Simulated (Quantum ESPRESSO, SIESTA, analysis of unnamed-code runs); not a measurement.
# Where Ge_Al puts its levels in AlAs (F-43m) (SIESTA), part 2 of 3

Question: at which Fermi levels does Ge_Al in AlAs (F-43m) change its charge? Model: a cell of 54 host atoms with 1 Al taken out and 1 Ge put in.

SIESTA 5.4.2; SIESTA numerical-orbital DFT, PBEsol, DZP basis, PseudoDojo 0.4.1 potentials converted to PSML; charged supercells in a uniform background, point-charge correction with alignment at far sites.

So far. Step 2 (Band edges): The gap at this level is 1.52 eV.

## (3) Relaxing each charge state

Level of this step: SIESTA numerical-orbital DFT, PBEsol, DZP basis, PseudoDojo 0.4.1 potentials converted to PSML; relaxation of all atoms of a defect supercell (SIESTA).

Each state starts from the atoms near the defect displaced at random, so that no symmetry of the ideal site is imposed. An odd electron count needs spin polarisation, and the total moment is held fixed to keep the state apart from its neighbours in spin. Charge 0 is shown in full.

File defect.fdf:

```
SystemName                      Al26GeAs27
SystemLabel                     defect
NumberOfSpecies                 3
NumberOfAtoms                   54
%block ChemicalSpeciesLabel
  1   13 Al
  2   33 As
  3   32 Ge
%endblock ChemicalSpeciesLabel
LatticeConstant                 1.0 Ang
%block LatticeVectors
     0.007860000     8.549952000     8.549952000
     8.549952000     0.007860000     8.549952000
     8.549952000     8.549952000     0.007860000
%endblock LatticeVectors
AtomicCoordinatesFormat         Fractional
%block AtomicCoordinatesAndAtomicSpecies
     0.000022914     0.000022914     0.000022914  1
     0.083308958     0.083308958     0.083308958  2
     0.000022914     0.000022914     0.333356247  1
     0.083308958     0.083308958     0.416642292  2
     0.003113903     0.002233435     0.662341042  1
     0.083308958     0.083308958     0.749975625  2
     0.000022914     0.333356247     0.000022914  1
     0.083308958     0.416642292     0.083308958  2
     0.000022914     0.333356247     0.333356247  1
     0.083308958     0.416642292     0.416642292  2
     0.000022914     0.333356247     0.666689580  1
     0.083308958     0.416642292     0.749975625  2
    -0.004324307     0.670319296    -0.000599334  1
     0.083308958     0.749975625     0.083308958  2
     0.000022914     0.666689580     0.333356247  1
     0.083308958     0.749975625     0.416642292  2
    -0.001848627     0.666665381     0.671440851  1
     0.078369324     0.751575089     0.752573944  2
     0.333356247     0.000022914     0.000022914  1
     0.416642292     0.083308958     0.083308958  2
     0.330544609    -0.002661667     0.337525436  1
     0.416642292     0.083308958     0.416642292  2
     0.330099620     0.003179815     0.664126096  1
     0.416642292     0.083308958     0.749975625  2
     0.337513707     0.334645106    -0.002227246  1
     0.416642292     0.416642292     0.083308958  2
     0.333356247     0.333356247     0.333356247  1
     0.416642292     0.416642292     0.416642292  2
     0.336616479     0.329444356     0.665003267  1
     0.415128739     0.419252241     0.745925567  2
     0.332019069     0.671690688    -0.002419419  1
     0.416642292     0.749975625     0.083308958  2
     0.333734182     0.667823613     0.336575660  1
     0.421282861     0.748187983     0.413563318  2
     0.330649955     0.671558184     0.664939032  3
     0.419909740     0.745968502     0.748443348  2
     0.666689580     0.000022914     0.000022914  1
     0.749975625     0.083308958     0.083308958  2
     0.666689580     0.000022914     0.333356247  1
     0.749975625     0.083308958     0.416642292  2
     0.666689580     0.000022914     0.666689580  1
     0.749975625     0.083308958     0.749975625  2
     0.666689580     0.333356247     0.000022914  1
     0.749975625     0.416642292     0.083308958  2
     0.666689580     0.333356247     0.333356247  1
     0.749975625     0.416642292     0.416642292  2
     0.666100728     0.335580996     0.669583236  1
     0.749975625     0.416642292     0.749975625  2
     0.666689580     0.666689580     0.000022914  1
     0.749975625     0.749975625     0.083308958  2
     0.663790522     0.671424129     0.331501244  1
     0.749975625     0.749975625     0.416642292  2
     0.662652072     0.670914957     0.666806169  1
     0.749975625     0.749975625     0.749975625  2
%endblock AtomicCoordinatesAndAtomicSpecies
%block kgrid.MonkhorstPack
    2   0   0  0.50
    0   2   0  0.50
    0   0   2  0.50
%endblock kgrid.MonkhorstPack
XC.Functional                   GGA
XC.Authors                      PBEsol
PAO.BasisSize                   DZP
PAO.EnergyShift                 0.005 Ry
Mesh.Cutoff                     300 Ry
Spin                            polarized
%block DM.InitSpin
    18   0.200
    30   0.200
    34   0.200
    35   0.200
    36   0.200
%endblock DM.InitSpin
Spin.Fix                        true
Spin.Total                      1.0
OccupationFunction              FD
ElectronicTemperature           0.01 eV
MaxSCFIterations                150
SCF.MustConverge                true
SCF.Mixer.Method                Pulay
SCF.Mixer.Weight                0.1
SCF.Mixer.History               10
SCF.DM.Tolerance                3.0e-4
SCF.H.Tolerance                 3.0e-3 eV
WriteForces                     true
Charge.Mulliken                 end
SaveRho                         true
SaveElectrostaticPotential      true
Charge.Hirshfeld                end
Charge.Voronoi                  end
MD.TypeOfRun                    Broyden
MD.Steps                        90
MD.MaxForceTol                  0.04 eV/Ang
MD.MaxDispl                     0.15 Ang
WriteCoorStep                   true
AtomCoorFormatOut               Fractional
```

On the command line:

```sh
$ OMP_NUM_THREADS=1 siesta defect.fdf > defect.out
```

What it wrote:

```text
Version         : 5.4.2

                           ***********************
                           *  WELCOME TO SIESTA  *
                           ***********************

[...]
reinit: Reading from file defect.fdf

reinit: -----------------------------------------------------------------------
reinit: System Name: Al26GeAs27
reinit: -----------------------------------------------------------------------
reinit: System Label: defect
reinit: -----------------------------------------------------------------------

[...]
initatom: Reading input for the pseudopotentials and atomic orbitals ----------
Species number:   1 Atomic number:   13 Label: Al
Species number:   2 Atomic number:   33 Label: As
Species number:   3 Atomic number:   32 Label: Ge

[... pseudopotential checks and orbital generation ...]

prinput: Basis input

PAO.BasisType split

%block ChemicalSpeciesLabel
    1   13 Al                      # Species index, atomic number, species label
    2   33 As                      # Species index, atomic number, species label
    3   32 Ge                      # Species index, atomic number, species label
%endblock ChemicalSpeciesLabel

%block PAO.Basis                 # Define Basis set
# WARNING: This information might be incomplete!
Al                    2                    # Species label, number of l-shells
 n=3   0   2                         # n, l, Nzeta
   6.641      4.635
   1.000      1.000
 n=3   1   2 P   1                   # n, l, Nzeta, Polarization, NzetaPol
   8.738      6.223
   1.000      1.000
As                    4                    # Species label, number of l-shells
 n=4   0   2                         # n, l, Nzeta
   5.233      3.543
   1.000      1.000
 n=4   1   2                         # n, l, Nzeta
   6.885      4.743
   1.000      1.000
 n=3   2   1                         # n, l, Nzeta
   2.743
   1.000
 n=4   2   1                         # n, l, Nzeta
   6.885
   1.000
Ge                    4                    # Species label, number of l-shells
 n=4   0   2                         # n, l, Nzeta
   5.669      3.870
   1.000      1.000
 n=4   1   2                         # n, l, Nzeta
   7.626      5.328
   1.000      1.000
 n=3   2   1                         # n, l, Nzeta
   3.015
   1.000
 n=4   2   1                         # n, l, Nzeta
   7.626
   1.000
%endblock PAO.Basis

prinput: ----------------------------------------------------------------------

coor:   Atomic-coordinates input format  =     Fractional

[...]
siesta: System type = bulk

initatomlists: Number of atoms, orbitals, and projectors:     54   842   972

[... echo of the settings ...]

siesta: k-grid: Number of k-points = 4
siesta: k-points from Monkhorst-Pack grid
siesta: k-cutoff (effective) =    12.080 Ang
siesta: k-point supercell and displacements
siesta: k-grid:     2     0     0      0.500
siesta: k-grid:     0     2     0      0.500
siesta: k-grid:     0     0     2      0.500

diag: Algorithm                                     = D&C
diag: Absolute tolerance                            =  0.100E-15
diag: Orthogonalization factor                      =  0.100E-05

superc: Internal auxiliary supercell:     3 x     3 x     3  =      27
superc: Number of atoms, orbitals, and projectors:   1458  22734  26244

                     ====================================
                        Begin Broyden opt. move =      0
                     ====================================

[...]
superc: Internal auxiliary supercell:     3 x     3 x     3  =      27
superc: Number of atoms, orbitals, and projectors:   1458  22734  26244

outcell: Unit cell vectors (Ang):
        0.007860    8.549952    8.549952
        8.549952    0.007860    8.549952
        8.549952    8.549952    0.007860

outcell: Cell vector modules (Ang)   :   12.091461   12.091461   12.091461
outcell: Cell angles (23,13,12) (deg):     59.9392     59.9392     59.9392
outcell: Cell volume (Ang**3)        :   1248.3080
[...]
Initializing Density Matrix...

[...]
DM filled with atomic data (user-defined):

InitMesh: MESH = 108 x 108 x 108 = 1259712
InitMesh: Mesh cutoff (required, used) =   300.000   330.434 Ry

[...]
iscf     Eharris(eV)        E_KS(eV)     FreeEng(eV)     dDmax     Ef_up Ef_dn(eV) dHmax(eV)
   scf:    1   -81859.435803   -81897.723967   -81897.724234  0.721928 -3.632066 -5.435685  5.895857
[...]
scf:    2   -81899.502078   -81898.740039   -81898.740684  0.154413 -3.689501 -5.393083  3.046145
[...]
scf:    3   -81899.705013   -81899.274194   -81899.274358  0.032351 -3.723409 -5.329458  1.249290
[...]
scf:    4   -81899.832770   -81899.601753   -81899.601859  0.033679 -3.730947 -5.236658  0.279983
[...]
scf:    5   -81899.665999   -81899.638756   -81899.638942  0.021679 -3.718423 -5.206276  0.234711
[...]
scf:    6   -81899.655568   -81899.648189   -81899.648400  0.008477 -3.712428 -5.183576  0.188816
[...]
scf:    7   -81899.652372   -81899.651027   -81899.651187  0.003824 -3.711794 -5.163956  0.086377
[...]
scf:    8   -81899.651367   -81899.651923   -81899.652124  0.007199 -3.705418 -5.160750  0.075188
[...]
scf:    9   -81899.652224   -81899.652225   -81899.652398  0.002446 -3.708221 -5.161046  0.017072
[...]
1   1.00000
New DM after history re-use:

[...]
iscf     Eharris(eV)        E_KS(eV)     FreeEng(eV)     dDmax     Ef_up Ef_dn(eV) dHmax(eV)
   scf:    1   -81900.047484   -81900.007353   -81900.007354  0.022240 -3.758292 -5.197406  0.082224
[...]
scf:    2   -81899.982382   -81899.999996   -81899.999998  0.008336 -3.743885 -5.197934  0.323710
[...]
scf:    3   -81900.009653   -81900.008008   -81900.008009  0.006741 -3.755247 -5.198990  0.005233
[...]
scf:    4   -81900.008033   -81900.008024   -81900.008025  0.000062 -3.755193 -5.198428  0.001632
     spin moment: {S} , |S| = {        0.0        0.0    1.00000 }     1.00000

SCF Convergence by DM+H criterion
[...]
SCF cycle converged after 4 iterations

[...]
siesta: E_KS(eV) =           -81900.0080

siesta: Atomic forces (eV/Ang):
     1    0.002169   -0.006556    0.004663
     2    0.000334   -0.001072   -0.006491
     3    0.011954    0.001633    0.011871
     4    0.005142    0.015293   -0.002399
     5    0.008484   -0.001083   -0.013263
     6   -0.000656   -0.002762    0.003144
     7   -0.005449   -0.006009   -0.008235
     8    0.012849   -0.009989   -0.014958
     9   -0.001993    0.023389   -0.002367
    10    0.000655    0.003759    0.003316
[...]
50   -0.001900    0.006480    0.001755
    51    0.010603   -0.012532   -0.012953
    52    0.001403   -0.001641   -0.004396
    53   -0.005618    0.008831   -0.007599
    54   -0.001121   -0.002743   -0.002122
   Tot   -0.022859    0.022407   -0.025055
   Max    0.027812
   Res    0.008984    sqrt( Sum f_i^2 / 3N )
   Max    0.027812    constrained

Stress tensor Voigt[x,y,z,yz,xz,xy] (kbar):       -3.34       -3.29       -3.32        0.73        0.82        0.81
[...]
outcoor: Relaxed atomic coordinates (fractional):
   -0.00028249    0.00023566    0.00012810   1       1  Al
    0.08333596    0.08338177    0.08331160   2       2  As
   -0.00012391   -0.00017267    0.33335785   1       3  Al
    0.08307647    0.08396463    0.41593518   2       4  As
   -0.00156551    0.00345616    0.66541742   1       5  Al
    0.08280774    0.08387657    0.75006069   2       6  As
    0.00040011    0.33346668    0.00015364   1       7  Al
    0.08404674    0.41711480    0.08265030   2       8  As
   -0.00013993    0.33404935    0.33254822   1       9  Al
    0.08326305    0.41673218    0.41654842   2      10  As
   -0.00017807    0.33385627    0.66668600   1      11  Al
    0.08382445    0.41647825    0.75009799   2      12  As
   -0.00184412    0.66659050    0.00240855   1      13  Al
    0.08288411    0.75032078    0.08347724   2      14  As
    0.00037555    0.66674475    0.33348557   1      15  Al
    0.08311963    0.74979339    0.41768370   2      16  As
   -0.00151825    0.66613688    0.66747682   1      17  Al
    0.07124563    0.75529362    0.75424280   2      18  As
    0.33331108    0.00031428    0.00022873   1      19  Al
    0.41621607    0.08427112    0.08302223   2      20  As
[...]
0.33099689    0.66815649    0.66611646   3      35  Ge
[...]
0.66703800    0.33360460    0.33340303   1      45  Al
    0.74998872    0.41701210    0.41686103   2      46  As
    0.66779577    0.33371836    0.66644499   1      47  Al
    0.74980605    0.41739112    0.75018687   2      48  As
    0.66616197    0.66643140    0.00033815   1      49  Al
    0.74919052    0.75045754    0.08305674   2      50  As
    0.66915973    0.66647908    0.33199298   1      51  Al
    0.75036369    0.75042712    0.41628801   2      52  As
    0.66785115    0.66704102    0.66582475   1      53  Al
    0.74918454    0.75040973    0.75035210   2      54  As

[...]
siesta: Final energy (eV):
siesta:  Band Struct. =  -13209.690766
siesta:       Kinetic =   58361.445376
siesta:       Hartree =   28631.436703
[...]
siesta:         Exch. =  -17526.192741
siesta:         Corr. =   -1103.287704
[...]
siesta:   Exch.-corr. =  -18629.480445
siesta:  Ion-electron = -115932.954134
siesta:       Ion-ion =  -34330.455524
[...]
siesta:         Total =  -81900.008024
siesta:      Fermi_up =      -3.755193
siesta:      Fermi_dn =      -5.198428

siesta: Stress tensor (static) (eV/Ang**3):
siesta:    -0.002084    0.000506    0.000514
siesta:     0.000506   -0.002056    0.000458
siesta:     0.000514    0.000458   -0.002073

siesta: Cell volume =       1248.307959 Ang**3

siesta: Pressure (static):
siesta:                Solid            Molecule  Units
siesta:           0.00002256          0.00002317  Ry/Bohr**3
siesta:           0.00207100          0.00212769  eV/Ang**3
siesta:           3.31810568          3.40894132  kBar

[...]
mulliken: Qtot =      249.000

[...]
mulliken: Qtot =      248.000

Mulliken Atomic Populations:
Atom #   charge [q] valence [e]      Sz [e]  Species
     1    -0.455973    3.455973    0.001322  Al
     2     0.455782   14.544218   -0.000058  As
     3    -0.454572    3.454572    0.001452  Al
     4     0.472005   14.527995    0.000335  As
     5    -0.476098    3.476098    0.025933  Al
     6     0.471978   14.528022   -0.000292  As
     7    -0.454896    3.454896    0.001496  Al
     8     0.472785   14.527215    0.000326  As
     9    -0.460220    3.460220    0.007318  Al
    10     0.464695   14.535305    0.000215  As
    11    -0.459838    3.459838    0.002778  Al
    12     0.470989   14.529011   -0.001022  As
    13    -0.475984    3.475984    0.026150  Al
    14     0.471985   14.528015   -0.000291  As
    15    -0.459032    3.459032    0.002779  Al
    16     0.471581   14.528419   -0.001037  As
    17    -0.474050    3.474050    0.015236  Al
    18     0.364897   14.635103    0.131740  As
    19    -0.467754    3.467754    0.002859  Al
    20     0.466422   14.533578    0.011926  As
[...]
35    -0.067521   14.067521    0.142265  Ge
[...]
45    -0.454905    3.454905    0.001536  Al
    46     0.473367   14.526633    0.000298  As
    47    -0.475107    3.475107    0.026682  Al
    48     0.471845   14.528155   -0.000322  As
    49    -0.467930    3.467930    0.002968  Al
    50     0.466266   14.533734    0.012697  As
    51    -0.476030    3.476030    0.026656  Al
    52     0.472333   14.527667   -0.000319  As
    53    -0.474917    3.474917    0.017641  Al
    54     0.464516   14.535484    0.012126  As
 Total    -0.000000                1.000000

[...]
Job completed
```

The steps and moves of this run count from the displaced start.

Relaxation path:

```
step  energy less that of the first step (eV)  largest force (eV/Å)
   0                                   0.0000                1.2726
   1                                  -0.1501                0.9204
   2                                  -0.3119                0.3879
   3                                  -0.3389                0.2299
   4                                  -0.3539                0.0525
   5                                  -0.3558                0.0313
```

The atoms that moved most (Å):

```
atom      dx      dy      dz  length
As36   0.097   0.025   0.056   0.115
As30  -0.039   0.091  -0.054   0.113
As34  -0.012  -0.065   0.043   0.079
As18   0.046  -0.047  -0.029   0.072
Al21  -0.006  -0.028   0.058   0.064
Al51  -0.038   0.050   0.004   0.063
Al33  -0.043  -0.039  -0.020   0.061
Al53  -0.041   0.036   0.011   0.056
```

Neighbours of Ge35 at the end:

```
atom  distance (Å)
As34         2.561
As30         2.562
As18         2.563
As36         2.563
Al17         4.025
Al33         4.028
Al21         4.033
 Al5         4.034
Al25         4.041
Al13         4.042
Al23         4.042
Al31         4.054
Al47         4.054
Al29         4.056
Al51         4.061
Al53         4.065
```

Energies on the run's own zero. States near gap, by row:

```
spin  k  band  energy (eV)  filled by count
  up  0   245       -5.894                1
  up  0   246       -5.894                1
  up  0   247       -5.498                1
  up  0   248       -5.498                1
  up  0   249       -4.308                1
  up  0   250       -3.349                0
  up  0   251       -3.339                0
  up  0   252       -3.335                0
  up  0   253       -3.095                0
  up  1   245       -6.007                1
  up  1   246       -5.908                1
  up  1   247       -5.816                1
  up  1   248       -5.624                1
  up  1   249       -3.872                1
  up  1   250       -3.633                0
  up  1   251       -2.926                0
  up  1   252       -2.923                0
  up  1   253       -2.723                0
down  0   244       -6.058                1
down  0   245       -5.882                1
down  0   246       -5.882                1
down  0   247       -5.486                1
down  0   248       -5.485                1
down  0   249       -4.154                0
down  0   250        -3.32                0
down  0   251       -3.313                0
down  0   252       -3.308                0
down  1   244       -6.056                1
down  1   245       -5.995                1
down  1   246       -5.896                1
down  1   247       -5.803                1
down  1   248       -5.611                1
down  1   249       -3.742                0
down  1   250       -3.593                0
down  1   251       -2.902                0
down  1   252         -2.9                0
```

Spin density in the ac plane at fractional y = 0.667, through the centre, with atoms of Al and Ge within 0.45 Å of it.

Ten even steps from '0' (-0.05 × 1e-2 e/Å³) to '9' (3.27 × 1e-2 e/Å³), each cell a mean:
```
0000000000000000000000000000000110
0000000000000000000000000000000111
0000100000000000000000000000000011
0001210000011100010000000000000011
0002431000001321000000000000000000
0002541025421243100000000000000000
0001331049875113210000000000000000
0000110049414720110000000000000000
0000000027954961000000000000000000
0000000001588852000000000000000000
0000000000011110000000000000000000
0000000000001122100000000000000000
0000000000001355321000000000000000
0000000000000122210000000000000000
0000000000000000000000000000000000
0000000000000000000000000000000000
0000000000000000011111000000000000
0000000000000000000111100000000000
0000000000000000000000000000000000
0000000000000000000000000000000000
0000000000000000000000000000000000
0000000000000000000000000000000000
0000000000000000000000000000000000
0000000000000000000000000000000000
```
Columns run along a (12.1 Å), rows up along c (12.1 Å). Atoms in or near the plane, at fractional coordinates: Al at (0.00, 0.00), Al at (0.00, 0.33), Al at (0.00, 0.67), Al at (0.33, 0.00), Al at (0.33, 0.33), Ge at (0.33, 0.67), Al at (0.67, 0.00), Al at (0.67, 0.33), Al at (0.67, 0.67).

(Continued in part 3 of 3.)

[Logs are printed without paths, hosts, clocks, repeated set-up lines and the standing remarks that a program may print on its own settings, such as how far it seeks lower states.]

[Hosts, paths, dates, database ids (printed as entryN), source tags and the programs' standing remarks are cut or masked in the printed files.]

[For some hosts the program warned that the k-mesh of the response run may be too coarse for force constants and the static dielectric constant; such warnings are not shown here.]

[Charge tables in the logs are Mulliken or Hirshfeld populations, whose sizes and signs can differ; where basis functions stand at a vacancy, SIESTA counts their charge against the missing atom's valence.]

[In relaxation paths of CP2K, step 0 can be the structure after the first move, since the trajectory file begins there, and the last row can be the final structure solved once more.]

[This study's Quantum ESPRESSO runs used version 7.5.]
